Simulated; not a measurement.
# YbS (Fm-3m): vibrational entropy S against temperature, fitted and tested on a withheld row

The database entry behind the starting cell differs from later determinations by our own check (about 0.3 % short), so it need not match the best structure at ambient conditions.

System: YbS (Fm-3m), 1 Yb and 1 S in the cell. Cell as run: a = 3.959, b = 3.959, c = 3.959 Å, angles 60.0, 60.0, 60.0°, 2 atoms. From the study “Lattice dynamics of YbS (Fm-3m)”.

Method: DFT PBEsol+U, scalar-relativistic, plane waves, PAW. Settings shared by all rows: cutoff 420 eV, 8×8×8 k-mesh, 4×4×4 q-mesh, fixed occupations, U eff Yb: 6.0 eV, Hubbard terms Yb f U_eff 6 eV. The program's warnings: metallic iterate. Without the field, the optical modes at Γ form one degenerate level at 195 cm⁻¹. With the macroscopic field of the longitudinal modes the top of the zone-centre spectrum lies at 267 cm⁻¹, against 195 cm⁻¹ without it. The phonon runs are without spin polarisation, although Yb often carries a moment. Spin-orbit coupling is left out, which can matter for the heavy elements here. These are harmonic frequencies at zero temperature: anharmonic shifts, linewidths and thermal expansion are left out.

Harmonic thermodynamic functions per atom, from the density of states. Interpolated from a 4×4×4 q mesh.

Computed values, one withheld:

```csv
temperature (K),vibrational entropy S (J/mol-atom/K)
0,0.00
50,4.56
100,13.08
200,26.57
300,35.83
400,42.69
500,48.11
600,52.58
700,56.37
800,59.67
900,62.59
1000,?
```

Q: What vibrational entropy S should the row at temperature = 1000 K hold? Fit a suitable law to the other rows.

**Law.** At high temperature the harmonic entropy is S = 3R [ln(T/θ₀) + 1] + b/T², with kθ₀ the geometric mean of ħω, so S − 3R ln T is a straight line in 1/T² (3R = 24.943 J/(mol K), T in K). Only rows from 300 K up are used. In symbols, S − 3R ln T = c0 + c1 (10⁴/T²), with vibrational entropy S in J/mol-atom/K.

**Fit.** Least squares on 7 rows: the means are 0.0413953 for 10⁴/T² and -106.896 for S − 3R ln T; the sums about the means are Sxx = 0.00744136 and Sxy = 0.048599. So c1 = Sxy/Sxx = 6.5309 and c0 = -106.896 − c1 × 0.0413953 = -107.166.

```csv
temperature (K),10⁴/T²,S − 3R ln T,computed,fit,computed − fit
300,0.11111,-106.4417,35.83,35.831,-0.001
400,0.0625,-106.7575,42.69,42.690,0.000
500,0.04,-106.9035,48.11,48.109,0.001
600,0.027778,-106.9812,52.58,52.577,0.003
700,0.020408,-107.0362,56.37,56.373,-0.003
800,0.015625,-107.0669,59.67,59.673,-0.003
900,0.012346,-107.0849,62.59,62.589,0.001
```

The intercept is 3R (1 − ln θ₀), so θ₀ = exp(1 − c0/3R) = 200 K, or 139 cm⁻¹.

**Prediction.** At temperature = 1000 K, 10⁴/T² = 0.01, the fit gives S − 3R ln T = -107.1007, so the law predicts 65.202 J/mol-atom/K. The computed value is 65.20 J/mol-atom/K, within one unit of its last digit of the prediction. The row lies beyond the fitted rows, so this is an extrapolation.

Cost of the run (DFPT phonons, PBEsol+U, YbS, 2 atoms, k-mesh 8×8×8, cutoff 420 eV, q-mesh 4×4×4): 1.9 min of wall time on 4 threads of Arm Neoverse V2, shared host.

[Logs are printed without paths, hosts, clocks, repeated set-up lines and the standing remarks that a program may print on its own settings, such as how far it seeks lower states.]

[Hosts, paths, dates, database ids (printed as entryN), source tags and the programs' standing remarks are cut or masked in the printed files.]
